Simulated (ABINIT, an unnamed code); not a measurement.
# A GW run on K2NaAlH6 (Fm-3m) in ABINIT, with inputs changed, part 2 of 2

A base run on K2NaAlH6 (Fm-3m), then changed inputs.

ABINIT 10.8.3; LDA and many-body steps on it, plane waves. Known limits of the many-body steps: not at the basis limit; coarse k mesh.

So far. Step 2 (Screening, 2×2×2 mesh, 103 bands, screening to 114.3 eV): Local fields lower ε∞ by 13 %. On a Γ-centred mesh this coarse the value itself is usually too large, while a short band sum pulls it down. Step 3 (Base): The gap on the mesh goes from 2.02 eV to 4.18 eV, a correction of +2.16 eV.

### 4. Smaller part of the screening matrix

Level of this step: G0W0 on LDA, plane waves, norm-conserving pseudopotentials (ABINIT).

run.abi reads:

```
acell 3*1.0 Angstrom
rprim 
  0.000000000000 4.014033150000 4.014033150000
  4.014033150000 0.000000000000 4.014033150000
  4.014033150000 4.014033150000 0.000000000000
ntypat 4
znucl 19 11 13 1
natom 10
typat 1 1 2 3 4 4 4 4 4 4
xred 
  0.250000000000 0.250000000000 0.250000000000
  0.750000000000 0.750000000000 0.750000000000
  0.500000000000 0.500000000000 0.500000000000
  0.000000000000 0.000000000000 0.000000000000
  0.219525020000 0.780474980000 0.219525020000
  0.219525020000 0.780474980000 0.780474980000
  0.780474980000 0.219525020000 0.780474980000
  0.780474980000 0.219525020000 0.219525020000
  0.780474980000 0.780474980000 0.219525020000
  0.219525020000 0.219525020000 0.780474980000
pp_dirpath "pseudos"
pseudos "K.upf, Na.upf, Al.upf, H.upf"
ecut 38
ngkpt 2 2 2
nshiftk 1
shiftk 0 0 0
kptopt 1
chksymbreak 0
istwfk *1
occopt 1
irdwfk 1
optdriver 4
nband 103
gwcalctyp 0
ecutsigx 38
symsigma 1
nkptgw 2
kptgw 
  0.5000000000 0.5000000000 0.0000000000
  0.0000000000 0.0000000000 0.0000000000
bdgw 
  17 21
  17 22
ecuteps 2.1
irdscr 1
ppmodel 1
indata_prefix "in"
outdata_prefix "out"
tmpdata_prefix "tmp"
```

Run with:

```bash
$ OMP_NUM_THREADS=1 mpirun -n 4 abinit run.abi > log
```

Output:

```text
.Version 10.8.3 of ABINIT. v10.8.2 released Aug 2026.

 Symmetries : space group Fm -3 m (#225); Bravais cF (face-center cubic)
[... echo of the input left out ...]
== DATASET  1 ==================================================================
-   mpi_nproc: 4, omp_nthreads: 1 (-1 if OMP is not activated)

--- !DatasetInfo
iteration_state: {dtset: 1, }
dimensions: {natom: 10, nkpt: 3, mband: 103, nsppol: 1, nspinor: 1, nspden: 1, mpw: 9841, }
cutoff_energies: {ecut:  38.0, pawecutdg:  -1.0, }
electrons: {nelect:   3.60000000E+01, charge:   0.00000000E+00, occopt:   1.00000000E+00, tsmear:   1.00000000E-02, }

 SIGMA: Calculation of the GW corrections

 Based on a program developped by R.W. Godby, V. Olevano, G. Onida, and L. Reining.
 Incorporated in ABINIT by V. Olevano, G.-M. Rignanese, and M. Torrent.
.Using double precision arithmetic ; gwpc =  8

[... cell and pseudopotentials left out ...]
--------------------------------------------------------------------------------

 ==== K-mesh for the wavefunctions ====
 Number of points in the irreducible wedge :     3
[... list of points left out ...]
 Together with 48 symmetry operations and time-reversal symmetry
 yields     8 points in the full Brillouin Zone.

 ==== Q-mesh for screening function ====
 Number of points in the irreducible wedge :     3
[... list of points left out ...]
 Together with 48 symmetry operations and time-reversal symmetry
 yields     8 points in the full Brillouin Zone.

 vcoul_init : cutoff-mode = AUXILIARY_FUNCTION
 q-points for optical limit:   1
     1)      0.000010    0.000020    0.000030
 setmesh: FFT mesh size selected  =    60x   60x   60
          total number of points  =       216000

 Number of electrons calculated from density =   36.0000; Expected =   36.0000
[...]
number of omega for Sigma on real axis              0
 max omega for Sigma on real axis  [eV]           0.00
 zcut for avoiding poles [eV]                     0.10

 EPSILON^-1 parameters (SCR file):
 dimension of the eps^-1 matrix on file            339
 dimension of the eps^-1 matrix used               137
 number of plane-waves for wavefunctions          9841
 number of bands                                   103
 number of q-points in IBZ                           3
 number of frequencies                               2
 number of real frequencies                          1
 number of imag frequencies                          1

 matrix elements of self-energy operator (all in [eV])

 Perturbative Calculation

--- !SelfEnergy_ee
iteration_state: {dtset: 1, }
kpoint     : [   0.500,    0.500,    0.000, ]
spin       : 1
KS_gap     :    3.228
QP_gap     :    5.461
Delta_QP_KS:    2.233
data: !SigmaeeData |
     Band     E0 <VxcDFT>   SigX SigC(E0)      Z dSigC/dE  Sig(E)    E-E0       E
       17  -0.040 -10.253 -13.342   1.947   0.807  -0.239 -11.174  -0.921  -0.961
       18   1.874 -11.170 -14.166   1.936   0.807  -0.238 -12.026  -0.855   1.019
       19   5.103  -8.263  -3.503  -3.117   0.838  -0.193  -6.885   1.378   6.480
[...]
--- !SelfEnergy_ee
iteration_state: {dtset: 1, }
kpoint     : [   0.000,    0.000,    0.000, ]
spin       : 1
KS_gap     :    2.510
QP_gap     :    4.581
Delta_QP_KS:    2.071
data: !SigmaeeData |
     Band     E0 <VxcDFT>   SigX SigC(E0)      Z dSigC/dE  Sig(E)    E-E0       E
[...]
21   7.209  -8.631  -3.820  -3.248   0.831  -0.203  -7.332   1.299   8.508
       22   7.209  -8.631  -3.820  -3.248   0.831  -0.203  -7.332   1.299   8.508

== END DATASET(S) ==============================================================
================================================================================

 -outvars: echo values of variables after computation  --------
           etotal      0.0000000000E+00
            nband         103
             nkpt           3
          spgroup         225
 [... the other variables as echoed above ...]

 Calculation completed.
```

Numbers from this step:

* G0W0 gap on the points computed: 4.119 eV
* starting gap on the mesh: 2.023 eV
* k of the valence top: 0.5, 0.5, 0
* k of the conduction bottom: 0, 0, 0
* Z at the valence top: 0.807
* Z at the conduction bottom: 0.833
* least direct G0W0 gap on the computed points: 4.581 eV

### 5. Unknown plasmon-pole model

Changes to run.abi since step 4:

```diff
@@ -43,5 +43,5 @@
   17 22
-ecuteps 2.1
+ecuteps 4.2
 irdscr 1
-ppmodel 1
+ppmodel 7
 indata_prefix "in"
```

Output:

```text
.Version 10.8.3 of ABINIT. v10.8.2 released Aug 2026.

 Symmetries : space group Fm -3 m (#225); Bravais cF (face-center cubic)
================================================================================
 Values of the parameters that define the memory need of the present run
     intxc =       0    ionmov =       0      iscf =       7    lmnmax =       6
     lnmax =       6     mgfft =      60  mpssoang =       3    mqgrid =    3001
     natom =      10  nloc_mem =       1    nspden =       1   nspinor =       1
    nsppol =       1      nsym =      48    n1xccc =    2501    ntypat =       4
    occopt =       1   xclevel =       1
-    mband =         103        mffmem =           1         mkmem =           1
       mpw =        9841          nfft =      216000          nkpt =           3
================================================================================
  Rough estimation (10% accuracy) of disk space for files :
================================================================================

--------------------------------------------------------------------------------
------------- Echo of variables that govern the present computation ------------
--------------------------------------------------------------------------------
 -outvars: echo values of preprocessed input variables --------
            acell      1.8897261259E+00  1.8897261259E+00  1.8897261259E+00 Bohr

             bdgw          17      21      17      22
      chksymbreak           0
             ecut      3.80000000E+01 Hartree
          ecuteps      4.20000000E+00 Hartree
         ecutsigx      3.80000000E+01 Hartree
          ecutwfn      3.80000000E+01 Hartree
-          fftalg         312
           irdscr           1
           irdwfk           1

[...]
pspatm : epsatm=    0.57439143
         --- l  ekb(1:nproj) -->
[...]
2   -4.229503   -0.925599
 pspatm: atomic psp has been read  and splines computed

- H Generated using ONCVPSP code by D. R. Hamann
-  1.00000   1.00000  180309                  znucl, zion, pspdat
12 -1012 1 -1 1180                            pspcod,pspxc,lmax,lloc,mmax
     nproj     2     1     0
  pspatm : epsatm=    0.35439867
         --- l  ekb(1:nproj) -->
             0   -1.665338   -0.519510
             1   -0.275071
 pspatm: atomic psp has been read  and splines computed

   1.02633314E+03                                ecore*ucvol(ha*bohr**3)
--------------------------------------------------------------------------------

 ==== K-mesh for the wavefunctions ====
 Number of points in the irreducible wedge :     3
 Reduced coordinates and weights :

     1)     0.00000000E+00  0.00000000E+00  0.00000000E+00       0.12500
     2)     5.00000000E-01  0.00000000E+00  0.00000000E+00       0.50000
     3)     5.00000000E-01  5.00000000E-01  0.00000000E+00       0.37500

 Together with 48 symmetry operations and time-reversal symmetry
 yields     8 points in the full Brillouin Zone.

 ==== Q-mesh for screening function ====
 Number of points in the irreducible wedge :     3
 Reduced coordinates and weights :

     1)     0.00000000E+00  0.00000000E+00  0.00000000E+00       0.12500
     2)     5.00000000E-01  0.00000000E+00  0.00000000E+00       0.50000
     3)     5.00000000E-01  5.00000000E-01  0.00000000E+00       0.37500

 Together with 48 symmetry operations and time-reversal symmetry
 yields     8 points in the full Brillouin Zone.

 vcoul_init : cutoff-mode = AUXILIARY_FUNCTION
 q-points for optical limit:   1
     1)      0.000010    0.000020    0.000030
 setmesh: FFT mesh size selected  =    60x   60x   60
          total number of points  =       216000

 Number of electrons calculated from density =   36.0000; Expected =   36.0000
 average of density, n =  0.041241
 r_s =    1.7955
 omega_plasma =   19.5894 [eV]

--- !BUG
message: |
    Wrong ppm%model: 7

--- !BUG
message: |
    Wrong ppm%model: 7

--- from the log ---
Wrong ppm%model: 7
```

The run stopped with an error.

The program's words: Wrong ppm%model: 7

The fault put into this input: unknown plasmon-pole model.

### 6. The runs together

| run | mesh | bands | screening cutoff (eV) | DFT gap (eV) | gap on the mesh (eV) | direct (eV) | ε∞ used |
| --- | --- | --- | --- | --- | --- | --- | --- |
| base | 2×2×2 | 103 | 114.3 | 2.023 | 4.179 | 4.628 | 3.77 |
| smaller part of the screening matrix | 2×2×2 | 103 | 57.1 | 2.023 | 4.119 | 4.581 | 3.77 |

### 7. Outcome

```
base                                 : 4.179 eV
smaller part of the screening matrix : 4.119 eV
known limits                         : not at the basis limit; coarse k mesh
```

In words: Smaller part of the screening matrix: −0.060 eV against base (keys changed: ecuteps). Bands and cutoff are finite, so the gap is not at the basis limit. The miss can reach some tenths of an eV and take either sign; the mesh is an error of its own. In the G0W0 runs levels were corrected at 2 k points alone, so a gap called «on the mesh» is the least over those, and an edge elsewhere would be missed. The 2×2×2 mesh is coarse for this cell, which bears on the long-range parts of exchange and screening.

[Paths, hosts, dates, memory and timing lines, banners, echoed tables and standing remarks are left out of the program output.]

[Logs are printed without paths, hosts, clocks, repeated set-up lines and the standing remarks that a program may print on its own settings, such as how far it seeks lower states.]

[Runs of the session that timed out or met a known fault of the program may be left out.]

[Hosts, paths, dates, database ids (printed as entryN), source tags and the programs' standing remarks are cut or masked in the printed files.]

[G0W0 gaps are taken among the corrected bands and points alone; a level outside them can change the order at an edge.]

[Where the unnamed code stands beside ABINIT at settings called matched, ABINIT's density can come from a denser mesh and the files from another edition; pairs whose starting gaps differed by over 0.03 eV were left out, so agreement reads better than it is.]
